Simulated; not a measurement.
## Where Sc_Ga puts its levels in the gap of GaN (P6_3mc)

Aim: at which Fermi levels does Sc_Ga in GaN (P6_3mc) change its charge? The model is a cell of 72 host atoms with 1 Ga taken out and 1 Sc put in.

Main program and level: unnamed code; place-levels on r2SCAN runs: charge-transition levels and formation energies with image-charge correction and potential alignment at the atomic sites; PAW set soft_1.

Experimental background.

“Vacancy defect in bulk and at (10overline10) surface of GaN: A combined first-principles theoretical and experimental analysis” (2017, arxiv:1710.05670) quotes from earlier work for GaN, wurtzite (bulk w-GaN, literature, 300 K): band gap (direct gap at Gamma) 3.4 eV [Rounded room-temperature literature value quoted in passing in the theory part].

### 1. The structure

The cell holds 72 atoms: 35 Ga, 36 N and 1 Sc. Its edges and angles: a = 9.550 Å, b = 9.550 Å, c = 10.368 Å, α = 90.0°, β = 90.0°, γ = 120.0°. It derives from GaN (space group P6_3mc). Nearest the centre at fractional (0.444, 0.556, 0.500): Sc34 at 0.00 Å, N11 at 1.95 Å, N43 at 1.95 Å, N35 at 1.95 Å, N40 at 1.95 Å, Ga9 at 3.18 Å, Ga13 at 3.18 Å, Ga41 at 3.18 Å.

Coordinates:

```xyz
72
Lattice="9.5498 0.0000 0.0000 -4.7749 8.2704 0.0000 0.0000 0.0000 10.3677" Properties=species:S:1:pos:R:3 pbc="T T T"
Ga    1.5916    0.9189    2.5873
Ga    0.0000    1.8379    5.1792
N     1.5916    0.9189    4.5405
N     0.0000    1.8379    1.9486
Ga    1.5916    0.9189    7.7711
Ga    0.0000    1.8379   10.3630
N     1.5916    0.9189    9.7243
N     0.0000    1.8379    7.1324
Ga    0.0000    3.6757    2.5873
Ga   -1.5916    4.5947    5.1792
N     0.0000    3.6757    4.5405
N    -1.5916    4.5947    1.9486
Ga    0.0000    3.6757    7.7711
Ga   -1.5916    4.5947   10.3630
N     0.0000    3.6757    9.7243
N    -1.5916    4.5947    7.1324
Ga   -1.5916    6.4325    2.5873
Ga   -3.1833    7.3515    5.1792
N    -1.5916    6.4325    4.5405
N    -3.1833    7.3515    1.9486
Ga   -1.5916    6.4325    7.7711
Ga   -3.1833    7.3515   10.3630
N    -1.5916    6.4325    9.7243
N    -3.1833    7.3515    7.1324
Ga    4.7749    0.9189    2.5873
Ga    3.1833    1.8379    5.1792
N     4.7749    0.9189    4.5405
N     3.1833    1.8379    1.9486
Ga    4.7749    0.9189    7.7711
Ga    3.1833    1.8379   10.3630
N     4.7749    0.9189    9.7243
N     3.1833    1.8379    7.1324
Ga    3.1833    3.6757    2.5873
Sc    1.5916    4.5947    5.1792
N     3.1833    3.6757    4.5405
N     1.5916    4.5947    1.9486
Ga    3.1833    3.6757    7.7711
Ga    1.5916    4.5947   10.3630
N     3.1833    3.6757    9.7243
N     1.5916    4.5947    7.1324
Ga    1.5916    6.4325    2.5873
Ga    0.0000    7.3515    5.1792
N     1.5916    6.4325    4.5405
N     0.0000    7.3515    1.9486
Ga    1.5916    6.4325    7.7711
Ga    0.0000    7.3515   10.3630
N     1.5916    6.4325    9.7243
N     0.0000    7.3515    7.1324
Ga    7.9582    0.9189    2.5873
Ga    6.3665    1.8379    5.1792
N     7.9582    0.9189    4.5405
N     6.3665    1.8379    1.9486
Ga    7.9582    0.9189    7.7711
Ga    6.3665    1.8379   10.3630
N     7.9582    0.9189    9.7243
N     6.3665    1.8379    7.1324
Ga    6.3665    3.6757    2.5873
Ga    4.7749    4.5947    5.1792
N     6.3665    3.6757    4.5405
N     4.7749    4.5947    1.9486
Ga    6.3665    3.6757    7.7711
Ga    4.7749    4.5947   10.3630
N     6.3665    3.6757    9.7243
N     4.7749    4.5947    7.1324
Ga    4.7749    6.4325    2.5873
Ga    3.1833    7.3515    5.1792
N     4.7749    6.4325    4.5405
N     3.1833    7.3515    1.9486
Ga    4.7749    6.4325    7.7711
Ga    3.1833    7.3515   10.3630
N     4.7749    6.4325    9.7243
N     3.1833    7.3515    7.1324
```

Screening for the image-charge correction: ε∞ = (5.83, 5.83, 6.02), ε0 = (10.10, 10.10, 11.19), computed on the host (DFPT, PBEsol, on the r2SCAN cell), and a cell off the functional's own equilibrium shifts the ionic part.

The cell's shortest repeat is 9.5 Å.

### 2. What was run first

A transition level is the Fermi level at which two charge states cost the same, so each charge needs its own total energy, at its own relaxed structure.

Random displacements of about 0.05 Å break the site symmetry at the start, so that the relaxation can reach a distorted minimum if there is one. Forces are taken at one point at (¼, ¼, ¼). The cell holds 1 electron more than the neutral one, with a uniform background that keeps it neutral on the whole. The electron count is odd, so at least one spin is unpaired; this run locks the moment at 1 μB.

The sampling was tested on the host first: at the k-points planned (1x1x1 shifted 0.25 0.25 0.25) its energy lies -0.023 eV an atom from the dense-mesh value, a large miss, so this sampling is coarse for the host.

One state's input; the others differ in charge, spin, start and seed, and in occupations where the table says so.

qm1_M1.relax/input.yaml

```yaml
crystal:
  lattice:
    - [9.54981763, 0.0, 0.0]
    - [-4.77490882, 8.27038467, 0.0]
    - [0.0, 0.0, 10.36766323]
  atoms:
    - { symbol: Ga, position: [0.22222222, 0.11111111, 0.24955312] }
    - { symbol: Ga, position: [0.11111111, 0.22222222, 0.49955312] }
    - { symbol: "N", position: [0.22222222, 0.11111111, 0.43794688] }
    - { symbol: "N", position: [0.11111111, 0.22222222, 0.18794688] }
    - { symbol: Ga, position: [0.22222222, 0.11111111, 0.74955312] }
    - { symbol: Ga, position: [0.11111111, 0.22222222, 0.99955312] }
    - { symbol: "N", position: [0.22222222, 0.11111111, 0.93794688] }
    - { symbol: "N", position: [0.11111111, 0.22222222, 0.68794688] }
    - { symbol: Ga, position: [0.22222222, 0.44444444, 0.24955312] }
    - { symbol: Ga, position: [0.11111111, 0.55555556, 0.49955312] }
    - { symbol: "N", position: [0.22222222, 0.44444444, 0.43794688] }
    - { symbol: "N", position: [0.11111111, 0.55555556, 0.18794688] }
    - { symbol: Ga, position: [0.22222222, 0.44444444, 0.74955312] }
    - { symbol: Ga, position: [0.11111111, 0.55555556, 0.99955312] }
    - { symbol: "N", position: [0.22222222, 0.44444444, 0.93794688] }
    - { symbol: "N", position: [0.11111111, 0.55555556, 0.68794688] }
    - { symbol: Ga, position: [0.22222222, 0.77777778, 0.24955312] }
    - { symbol: Ga, position: [0.11111111, 0.88888889, 0.49955312] }
    - { symbol: "N", position: [0.22222222, 0.77777778, 0.43794688] }
    - { symbol: "N", position: [0.11111111, 0.88888889, 0.18794688] }
    - { symbol: Ga, position: [0.22222222, 0.77777778, 0.74955312] }
    - { symbol: Ga, position: [0.11111111, 0.88888889, 0.99955312] }
    - { symbol: "N", position: [0.22222222, 0.77777778, 0.93794688] }
    - { symbol: "N", position: [0.11111111, 0.88888889, 0.68794688] }
    - { symbol: Ga, position: [0.55555556, 0.11111111, 0.24955312] }
    - { symbol: Ga, position: [0.44444444, 0.22222222, 0.49955312] }
    - { symbol: "N", position: [0.55555556, 0.11111111, 0.43794688] }
    - { symbol: "N", position: [0.44444444, 0.22222222, 0.18794688] }
    - { symbol: Ga, position: [0.55555556, 0.11111111, 0.74955312] }
    - { symbol: Ga, position: [0.44444444, 0.22222222, 0.99955312] }
    - { symbol: "N", position: [0.55555556, 0.11111111, 0.93794688] }
    - { symbol: "N", position: [0.44444444, 0.22222222, 0.68794688] }
    - { symbol: Ga, position: [0.55555556, 0.44444444, 0.24955312] }
    - { symbol: Sc, position: [0.44444444, 0.55555556, 0.49955312], spin: 1.0 }
    - { symbol: "N", position: [0.55555556, 0.44444444, 0.43794688] }
    - { symbol: "N", position: [0.44444444, 0.55555556, 0.18794688] }
    - { symbol: Ga, position: [0.55555556, 0.44444444, 0.74955312] }
    - { symbol: Ga, position: [0.44444444, 0.55555556, 0.99955312] }
    - { symbol: "N", position: [0.55555556, 0.44444444, 0.93794688] }
    - { symbol: "N", position: [0.44444444, 0.55555556, 0.68794688] }
    - { symbol: Ga, position: [0.55555556, 0.77777778, 0.24955312] }
    - { symbol: Ga, position: [0.44444444, 0.88888889, 0.49955312] }
    - { symbol: "N", position: [0.55555556, 0.77777778, 0.43794688] }
    - { symbol: "N", position: [0.44444444, 0.88888889, 0.18794688] }
    - { symbol: Ga, position: [0.55555556, 0.77777778, 0.74955312] }
    - { symbol: Ga, position: [0.44444444, 0.88888889, 0.99955312] }
    - { symbol: "N", position: [0.55555556, 0.77777778, 0.93794688] }
    - { symbol: "N", position: [0.44444444, 0.88888889, 0.68794688] }
    - { symbol: Ga, position: [0.88888889, 0.11111111, 0.24955312] }
    - { symbol: Ga, position: [0.77777778, 0.22222222, 0.49955312] }
    - { symbol: "N", position: [0.88888889, 0.11111111, 0.43794688] }
    - { symbol: "N", position: [0.77777778, 0.22222222, 0.18794688] }
    - { symbol: Ga, position: [0.88888889, 0.11111111, 0.74955312] }
    - { symbol: Ga, position: [0.77777778, 0.22222222, 0.99955312] }
    - { symbol: "N", position: [0.88888889, 0.11111111, 0.93794688] }
    - { symbol: "N", position: [0.77777778, 0.22222222, 0.68794688] }
    - { symbol: Ga, position: [0.88888889, 0.44444444, 0.24955312] }
    - { symbol: Ga, position: [0.77777778, 0.55555556, 0.49955312] }
    - { symbol: "N", position: [0.88888889, 0.44444444, 0.43794688] }
    - { symbol: "N", position: [0.77777778, 0.55555556, 0.18794688] }
    - { symbol: Ga, position: [0.88888889, 0.44444444, 0.74955312] }
    - { symbol: Ga, position: [0.77777778, 0.55555556, 0.99955312] }
    - { symbol: "N", position: [0.88888889, 0.44444444, 0.93794688] }
    - { symbol: "N", position: [0.77777778, 0.55555556, 0.68794688] }
    - { symbol: Ga, position: [0.88888889, 0.77777778, 0.24955312] }
    - { symbol: Ga, position: [0.77777778, 0.88888889, 0.49955312] }
    - { symbol: "N", position: [0.88888889, 0.77777778, 0.43794688] }
    - { symbol: "N", position: [0.77777778, 0.88888889, 0.18794688] }
    - { symbol: Ga, position: [0.88888889, 0.77777778, 0.74955312] }
    - { symbol: Ga, position: [0.77777778, 0.88888889, 0.99955312] }
    - { symbol: "N", position: [0.88888889, 0.77777778, 0.93794688] }
    - { symbol: "N", position: [0.77777778, 0.88888889, 0.68794688] }
  host:
    repeats: [3, 3, 2]
    atoms:
      - { symbol: Ga, position: [0.66666667, 0.33333333, 0.49910624] }
      - { symbol: Ga, position: [0.33333333, 0.66666667, 0.99910624] }
      - { symbol: "N", position: [0.66666667, 0.33333333, 0.87589376] }
      - { symbol: "N", position: [0.33333333, 0.66666667, 0.37589376] }
total_charge: -1
basis:
  ecutwfc: 500
  xc_grid: 2
hamiltonian:
  xc: r2scan
  pseudopotentials: { kind: paw, paw: { folder: soft_1 } }
kpoints:
  mp_grid: { grid: [1, 1, 1], shift: [0.25, 0.25, 0.25] }
magnetization:
  spin_polarized: true
  initial_magnetization: 1
  spin_locking: { lock_magnetization: hard }
scf:
  occupations: { method: fixed }
  max_iter: 80
output:
  forces: true
  charged_corrections:
    epsilon: [5.83, 5.83, 6.02]
    static_epsilon: [10.1, 10.1, 11.19]
    defect_position: [0.444444, 0.555556, 0.499553]
relax:
  f_tol: 0.02
  max_steps: 80
  random_displacement: { amplitude: 0.05, seed: 3689 }
checkpoint:
  write: "../qm1_M1.relax.run"
  compress: false
  write_wavefunctions: true
  write_every: 100000
```

On the command line:

```sh
> dft run input.yaml --threads 4 --pin off --max-ram 15073MiB --backend cpu --events-out ev --progress --plain --runs-dir out
```

Defect states can disperse in a cell of this size, so the energy is taken again at a 2×2×2 shifted mesh, on the relaxed structure.

The run of this state that the levels use, under r2SCAN:

qm1_M1.point/input.yaml

```yaml
crystal:
  checkpoint: "../qm1_M1.relax.run"
  host: checkpoint
total_charge: -1
basis:
  ecutwfc: 500
  xc_grid: 2
hamiltonian:
  xc: r2scan
  pseudopotentials: { kind: paw, paw: { folder: soft_1 } }
kpoints:
  mp_grid: { grid: [2, 2, 2], shift: [0.5, 0.5, 0.5] }
magnetization:
  spin_polarized: true
  initial_magnetization: 1
  spin_locking: { lock_magnetization: hard }
scf:
  occupations: { method: fermi_dirac, width: 0.01 }
  max_iter: 80
output:
  forces: true
  eigenvalues: true
  charged_corrections:
    epsilon: [5.83, 5.83, 6.02]
    static_epsilon: [10.1, 10.1, 11.19]
    defect_position: [0.444444, 0.555556, 0.499553]
  eigenstates: { localisation: true }
  populations: true
  efg: {}
  band_densities: [{ bands: [v1, v1] }, { bands: [c1, c1] }]
  write_density: true
  write_potential: true
  volumetric_format: npy
checkpoint:
  read: "../qm1_M1.relax.run"
  write: "../qm1_M1.point.run"
  compress: false
  write_wavefunctions: false
  write_every: 100000
```

Relaxations under r2SCAN at one point at (¼, ¼, ¼); times on 4 threads of Arm Neoverse V1, shared host:

```
charge  moment (μB)  occupations    outcome  steps  largest displacement against the far atoms (Å)     time
    −1            1        fixed  converged      5                                            0.11  8.2 min
     0            0        fixed  converged      7                                            0.11  4.3 min
```

Single points under r2SCAN at a 2×2×2 shifted mesh; times on 4 threads of Arm Neoverse V1, shared host:

```
charge  moment (μB)  occupations    outcome     time
    −1            1  fermi-dirac  converged  8.3 min
     0            0  fermi-dirac  converged  3.5 min
```

Distances (Å) from Sc34 to the nearest atoms after relaxation with r2SCAN:

```
charge  moment (μB)      1.      2.      3.      4.      5.       6.
    −1            1  N 2.05  N 2.05  N 2.05  N 2.06  N 3.17  Ga 3.18
     0            0  N 2.04  N 2.05  N 2.05  N 2.07  N 3.18  Ga 3.19
```

[end of part 1 of 2]

[Logs are printed without paths, hosts, clocks, repeated set-up lines and the standing remarks that a program may print on its own settings, such as how far it seeks lower states.]

[Hosts, paths, dates, database ids (printed as entryN), source tags and the programs' standing remarks are cut or masked in the printed files.]

[Where a table of states has a column of steps, it counts the stored structures, which are thinned; the runs took as many ionic steps or more.]

[A defect's name tells the site on which it was built; relaxed atoms can leave that site.]

[For some hosts the program warned that the k-mesh of the response run may be too coarse for force constants and the static dielectric constant; such warnings are not shown here.]
